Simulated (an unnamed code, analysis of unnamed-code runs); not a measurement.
# The self-interstitial Ga_i (4-fold void) in GaN (F-43m) at charge +3, part 2 of 2

Aim: the structure, spin and electronic states of Ga_i (4-fold void) in GaN (F-43m) with charge +3. The model is a cell of 54 host atoms with 1 Ga put in.

unnamed code; plane-wave PAW DFT, PBE; relaxation and single points of a defect supercell at fixed charge in a uniform background.

So far: Set-up; Relaxing the atoms, PBE.

## Step 3: Single point

Level of this step: plane-wave PAW DFT, PBE; single point of a charged defect supercell on the structure relaxed with PBE; PAW set soft_1 (unnamed code).

Defect states can disperse in a cell of this size, so the energy is taken again at a 2×2×2 shifted mesh, on the relaxed structure. This run also reports how far each state near the gap is spread.

The sampling is now a 2×2×2 shifted mesh.

qp3.point/input.yaml

```yaml
crystal:
  checkpoint: "../qp3.relax_smeared.run"
  host: checkpoint
total_charge: 3
basis:
  ecutwfc: 420
  xc_grid: 2
hamiltonian:
  xc: pbe
  pseudopotentials: { kind: paw, paw: { folder: soft_1 } }
kpoints:
  mp_grid: { grid: [2, 2, 2], shift: [0.5, 0.5, 0.5] }
scf:
  occupations: { method: fermi_dirac, width: 0.01 }
  max_iter: 80
output:
  forces: true
  eigenvalues: true
  charged_corrections:
    epsilon: 6.0
    static_epsilon: 10.56
    defect_position: [0.166667, 0.833333, 0.833333]
  eigenstates: { localisation: true }
  populations: true
  band_densities: [{ bands: [v1, v1] }, { bands: [c1, c1] }]
  write_density: true
  write_potential: true
  volumetric_format: npy
checkpoint:
  read: "../qp3.relax_smeared.run"
  write: "../qp3.point.run"
  compress: false
  write_wavefunctions: false
  write_every: 100000
```

On the command line:

```bash
> dft run input.yaml --threads 4 --pin off --max-ram 11304MiB --backend cpu --events-out ev --progress --plain --runs-dir out
```

Numbers of over 12 decimals in the logs are rounded to 6 here.

The log of the run:

```text
[...]
Warning: the atoms were moved onto the symmetric positions of the space group found under crystal.symmetry.tolerance 1.0e-5 (fractional; [...]
Warning: crystal.symmetry: narrowed to the stabiliser of the k-point mesh — unitary ops 24 → 6; [...]
Warning: checkpoint.read: the run can stay near the saved state's solution: 51 site(s) moved relative to the saved geometry (max |Δs| = 7.428e-6 fractional); [...]
crystal.checkpoint: the structure is that of <dir>, a `relax` run, at its step 5: its result, under pbe at a charge of 3 e; 55 atoms read, 0 with a starting moment; crystal.structure_sha256 for this input is
[...]
Crystal: 55 atoms, lattice volume = 635.339 Å³
Basis set: ecut = 420 eV, 12387 PW (Γ), exchange–correlation on 144×144×144 points (8 copies of the dense FFT grid, shifted against one another)
Bands: 303, of which v1, the nominal top of the filled ones, is band 248 counted from 1 (247 counted from 0)
Symmetry: 1 space group operations
k-points: 4 of 8 (time reversal used)
[...]
iter 1 solved again at ethr=1.52e-4 eV; its pass at ethr=3.10e-3 eV (dr2=7.53e-1 eV) is discarded
[...]
SCF iter   9: F=-116344.695531 eV  HF=-116344.695531 eV  |F-HF|=2.69e-8  |Δ(HF+E_count)|=   6.89e-8  Δρ=1.74e-6  dr2=1.33e-8  ethr=1.50e-11  ⟨swp⟩=7.0  Hψ=6789  notcnv=0
SCF 1 converged in 9 iterations: F = -116344.695531 eV  dr2 = 1.33e-8
[...]
SCF converged after 9 iterations
Free energy (F): -116344.695531 eV
[...]
Internal energy: -116344.695531 eV  (E = F + TS)
E sigma→0 (E₀):  -116344.695531 eV
Fermi energy:    10.542836 eV
[...]
--- Forces (eV/Å), atoms counted from 1 ---
  atom   1  Ga     0.00027407    -0.00104355    -0.00104357
  atom   2  N      0.00577446     0.06292291     0.06292292
  [... 2 atoms left out ...]
  atom   5  Ga     0.00071088    -0.00036239     0.00071075
  atom   6  N      0.23111977    -0.23278042     0.23112007
  [... 7 atoms left out ...]
  atom  14  N      0.23111984     0.23112003    -0.23278047
  [... 3 atoms left out ...]
  atom  18  N     -0.23643413    -0.23643388    -0.23643388
  [... 4 atoms left out ...]
  atom  23  Ga    -0.00104338    -0.00104372     0.00027382
  [... 7 atoms left out ...]
  atom  31  Ga    -0.00104337     0.00027377    -0.00104371
  [... 3 atoms left out ...]
  atom  35  Ga    -0.00036205     0.00071079     0.00071063
  atom  36  N     -0.23278041     0.23111970     0.23111979
  [... 18 atoms left out ...]
  atom  55  Ga     0.00338591     0.00338609     0.00338602
  max |Σ_I F_I| component: 2.95e-6 eV/Å
--- Charged-cell corrections in eV (Makov–Payne, q = +3.000 e, ε = 6.000 of the electrons, 10.560 with the ions) ---
[...]
E_corr1          = +3.628419  (monopole, q²α_M/2εL)
  F Makov-Payne    = n/a  (the rows are of the electrons' constant alone; dft place-levels tells what screens the charge)
[...]
--- Band table (eV) ---
[...]
[... further k-points left out ...]
--- Löwdin populations: 55 sites ---
  site symbol       q [e]
     0     Ga     12.1630
     1      N      5.7237
  [... 2 atoms left out ...]
     4     Ga     12.1626
     5      N      5.7182
  [... 7 atoms left out ...]
    13      N      5.7182
  [... 3 atoms left out ...]
    17      N      5.7180
  [... 4 atoms left out ...]
    22     Ga     12.1630
  [... 7 atoms left out ...]
    30     Ga     12.1630
  [... 3 atoms left out ...]
    34     Ga     12.1626
    35      N      5.7182
  [... 18 atoms left out ...]
    54     Ga     12.2092
  spilling = 0.001465 (of n_electrons = 496.000000)
--- Band densities, each state counted as filled ---
  window                                       electrons  max residual (eV)  cut levels
  bands: [v1, v1]                               2.000000             2.8e-9           1
  bands: [c1, c1]                               2.000000             1.5e-4           0
```

Run time: 96 s. Hardware: 4 threads of Arm Neoverse V1, shared host; peak memory 3.6 GiB.

Under PBE at a 2×2×2 shifted mesh the largest force component on this structure is 0.24 eV/Å, so it isn't at rest in these settings.

From eigenstates.tsv, first k-point; energies on the run's zero. The participation number counts the atoms that a state is spread over, of 55; bands count from 0.

```
spin  band  energy (eV)  occupation  participation  largest share on  share
both   242        8.796        2.00           27.1               N20   0.09
both   243        8.829        2.00           28.8               N28   0.05
both   244        9.030        2.00           34.2               N46   0.06
both   245        9.030        2.00           34.2               N46   0.06
both   246        9.469        2.00           29.8               N28   0.07
both   247        9.469        2.00           29.8               N44   0.07
both   248       11.610        0.00           47.6                N6   0.04
both   249       13.001        0.00           29.0              Ga55   0.10
both   250       13.373        0.00           31.2               N18   0.10
both   251       13.427        0.00           38.5              Ga31   0.06
both   252       13.427        0.00           38.5               Ga1   0.05
```

Under PBE at the first k-point of a 2×2×2 shifted mesh, the highest filled state is spread over 30 of 55 atoms, and the lowest empty one, 2.14 eV above it, is spread over 48 of 55 atoms.

Valence electrons by atom (Löwdin), nearest atoms first, with the excess over far atoms of the same element, which can also hold differences between inequivalent host sites (the log counts sites from 0):

```
atom  distance from the centre (Å)  electrons  excess
Ga55                          0.01     12.209   0.034
 N36                          1.91      5.718  -0.002
  N6                          1.92      5.718  -0.002
 N18                          1.92      5.718  -0.002
 N14                          1.92      5.718  -0.002
Ga23                          2.51     12.163  -0.013
Ga35                          2.51     12.163  -0.013
 Ga5                          2.51     12.163  -0.013
```

Smooth density of the highest filled band in the ac plane at fractional y = 0.833, through the centre, with atoms of Ga within 0.45 Å of it.

Values in units of 1e-2 Å⁻³, 13 rows by 16 columns, each cell a mean:
```
0.0 0.1 0.1 0.0 0.0 0.1 0.2 0.3 0.1 0.0 0.0 0.2 0.4 0.2 0.0 0.0
0.0 0.0 0.2 0.1 0.0 0.0 0.0 0.0 0.0 0.0 0.1 0.0 0.0 0.0 0.0 0.0
0.3 0.1 0.2 0.2 0.1 0.2 0.1 0.0 0.0 0.1 0.4 0.4 0.1 0.0 0.0 0.2
0.6 0.6 0.1 0.0 0.1 0.4 0.7 0.2 0.0 0.0 0.6 2.1 1.2 0.1 0.0 0.1
0.1 0.3 0.2 0.0 0.0 0.1 0.3 0.2 0.0 0.0 0.1 0.6 1.0 0.3 0.0 0.0
0.0 0.0 0.0 0.0 0.0 0.0 0.0 0.0 0.0 0.0 0.0 0.0 0.1 0.1 0.0 0.0
0.4 0.1 0.0 0.0 0.2 0.4 0.1 0.0 0.0 0.1 0.3 0.2 0.0 0.0 0.1 0.4
2.1 1.0 0.1 0.0 0.2 1.3 1.5 0.2 0.0 0.1 0.8 2.0 0.6 0.0 0.0 0.6
0.8 1.1 0.3 0.0 0.0 0.4 1.1 0.5 0.1 0.0 0.2 1.1 1.1 0.2 0.0 0.1
0.0 0.1 0.1 0.0 0.0 0.0 0.1 0.1 0.0 0.0 0.0 0.1 0.1 0.1 0.0 0.0
0.0 0.0 0.0 0.0 0.1 0.1 0.0 0.0 0.0 0.0 0.1 0.0 0.0 0.0 0.0 0.0
0.5 0.1 0.0 0.0 0.2 0.9 0.7 0.1 0.0 0.1 0.5 0.9 0.2 0.0 0.0 0.2
0.5 0.6 0.1 0.0 0.1 0.7 1.7 0.6 0.1 0.0 0.3 1.6 1.2 0.2 0.0 0.1
```
Columns run along a (9.6 Å), rows up along c (9.6 Å). Atoms in or near the plane, at fractional coordinates: Ga at (0.17, 0.83).

Smooth density of the lowest empty band in the ac plane at fractional y = 0.833, through the centre, with atoms of Ga within 0.45 Å of it.

Values in units of 1e-2 Å⁻³, 13 rows by 16 columns, each cell a mean:
```
 0.7  0.5  0.4  0.7  0.7  0.3  0.1  0.1  0.1  0.2  0.2  0.1  0.1  0.1  0.4  0.7
 1.0  1.5 -0.8  1.0  0.8  0.3  0.1  0.1  0.1  0.1  0.1  0.1  0.1  0.1  0.2  0.4
 0.5  0.7 -0.5  0.0  0.5  0.5  0.3  0.1  0.2  0.1  0.1  0.1  0.1  0.1  0.1  0.1
 0.9  1.6  0.5  1.5  0.8  0.9  1.4  0.3  0.3  0.3  0.2  0.5  0.3  0.2  0.4  0.2
 0.4  0.3  0.1  0.5  0.9  0.3  0.2  0.2  0.5  0.8  0.4  0.1  0.1  0.1  0.6  0.8
 0.6  0.3  0.1  0.2  0.4  0.3  0.1  0.1  0.3  0.6  0.5  0.2  0.0  0.0  0.3  0.6
 0.2  0.2  0.1  0.1  0.1  0.1  0.1  0.1  0.1  0.1  0.2  0.1  0.0  0.0  0.0  0.1
 0.4  0.3  0.1  0.1  0.1  0.3  0.4  0.1  0.1  0.1  0.2  0.5  0.2  0.1  0.1  0.1
 0.2  0.3  0.1  0.1  0.1  0.1  0.2  0.1  0.1  0.1  0.1  0.2  0.3  0.2  0.4  0.3
 0.5  0.2  0.1  0.1  0.2  0.2  0.1  0.1  0.1  0.2  0.1  0.1  0.1  0.2  0.6  0.8
 0.4  0.2  0.1  0.1  0.1  0.1  0.1  0.1  0.1  0.1  0.1  0.1  0.1  0.1  0.2  0.4
 0.5  0.4  0.1  0.1  0.1  0.2  0.2  0.1  0.1  0.1  0.1  0.2  0.1  0.1  0.1  0.1
 0.8  1.5  0.2  0.2  0.2  0.2  0.4  0.2  0.1  0.1  0.1  0.3  0.3  0.1  0.2  0.2
```
Columns run along a (9.6 Å), rows up along c (9.6 Å). Atoms in or near the plane, at fractional coordinates: Ga at (0.17, 0.83).

Valence density in the ac plane at fractional y = 0.833, through the centre, with atoms of Ga within 0.45 Å of it. It is the smooth field of the valence electrons, not physical close to the nuclei.

Values in e/Å³, 13 rows by 16 columns, each cell a mean:
```
 0  1  1  0  0  0  0  0  0  0  0  0  0  0  0  0
 0  2 14  4  0  0  0  0  0  0  0  0  0  0  0  0
 1  1 11 10  1  1  0  0  0  0  0  1  0  0  0  0
 1  1  1  0  0  1  1  0  0  0  0  1  1  0  0  0
 0  0  0  0  0  0  0  0  0  0  0  0  0  0  0  0
 0  0  0  0  0  0  0  0  0  0  0  0  0  0  0  0
 0  0  0  0  0  0  0  0  0  0  0  0  0  0  0  0
 1  1  0  0  0  1  1  0  0  0  0  1  1  0  0  0
 0  1  0  0  0  0  1  1  0  0  0  1  1  0  0  0
 0  0  0  0  0  0  0  0  0  0  0  0  0  0  0  0
 0  0  0  0  0  0  0  0  0  0  0  0  0  0  0  0
 1  1  0  0  0  1  1  0  0  0  1  1  0  0  0  0
 1  1  0  0  0  0  1  1  0  0  0  1  1  0  0  0
```
Columns run along a (9.6 Å), rows up along c (9.6 Å). Atoms in or near the plane, at fractional coordinates: Ga at (0.17, 0.83).

From the caveats of place-levels on the PBE run of this state at a 2×2×2 shifted mesh, each cut to its opening words:

- charge +3: it parts from the run at its places by a charge that spreads by about 2.4 Å along one vector (1.4 Å or more is wide), by its potential at epsilon 6, taken for [...]
- charge +3: its alignment with the host at atomic sites is doubtful: the mean over the far sites moves by -0.1172 eV from their farther parts to their nearer, more than [...]

## Step 4: Summary of results

| Item | Value |
| --- | --- |
| charge | +3 |
| total moment | none, the run has no spin polarisation |
| energy gained in the first finished relaxation of this state as set up | 5.69 eV, from the start as set up |
| largest displacement from the places given at the start | 0.24 Å |
| neighbours of Ga55 | N 1.92, N 1.92, N 1.92, N 1.92, Ga 2.51, Ga 2.51, Ga 2.51, Ga 2.51, Ga 2.51, Ga 2.51 Å |
| highest filled state at the first k-point | spread over 30 of 55 atoms |
| lowest empty state at the first k-point | 2.14 eV above it, spread over 48 of 55 atoms |

At charge +3 the cell relaxes by 5.69 eV from its start (a figure that depends in part on that start) in its first finished relaxation; after the last one (PBE) atoms stand up to 0.24 Å from the places given at the start; at the first k-point the highest filled state is spread over 30 of 55 atoms and the lowest empty one lies 2.14 eV above it. place-levels (PBE) holds charge +3 at 0 μB, and puts (+3/+2) at 1.54 eV (with band filling) above the valence top, with a gap of 1.54 eV. The energy fell by 5.689 eV from the randomly displaced start; against the sites as typed, Ga13 ends farthest off, by 0.24 Å, once the mean shift is taken out. Against a neutral run at the same places, place-levels reads the difference in charge as wide (2.38 Å where it is widest against the cell, wide from 1.36 Å); the carrier so read can be that of either run. Keep in mind: PBE makes the gap too small and tends to spread out bound carriers; force components of up to 0.24 eV/Å remain in a run at the final settings.

[Logs are printed without paths, hosts, clocks, repeated set-up lines and the standing remarks that a program may print on its own settings, such as how far it seeks lower states.]

[Hosts, paths, dates, database ids (printed as entryN), source tags and the programs' standing remarks are cut or masked in the printed files.]

[A defect's name tells the site on which it was built; relaxed atoms can leave that site.]

[For some hosts the program warned that the k-mesh of the response run may be too coarse for force constants and the static dielectric constant; such warnings are not shown here.]
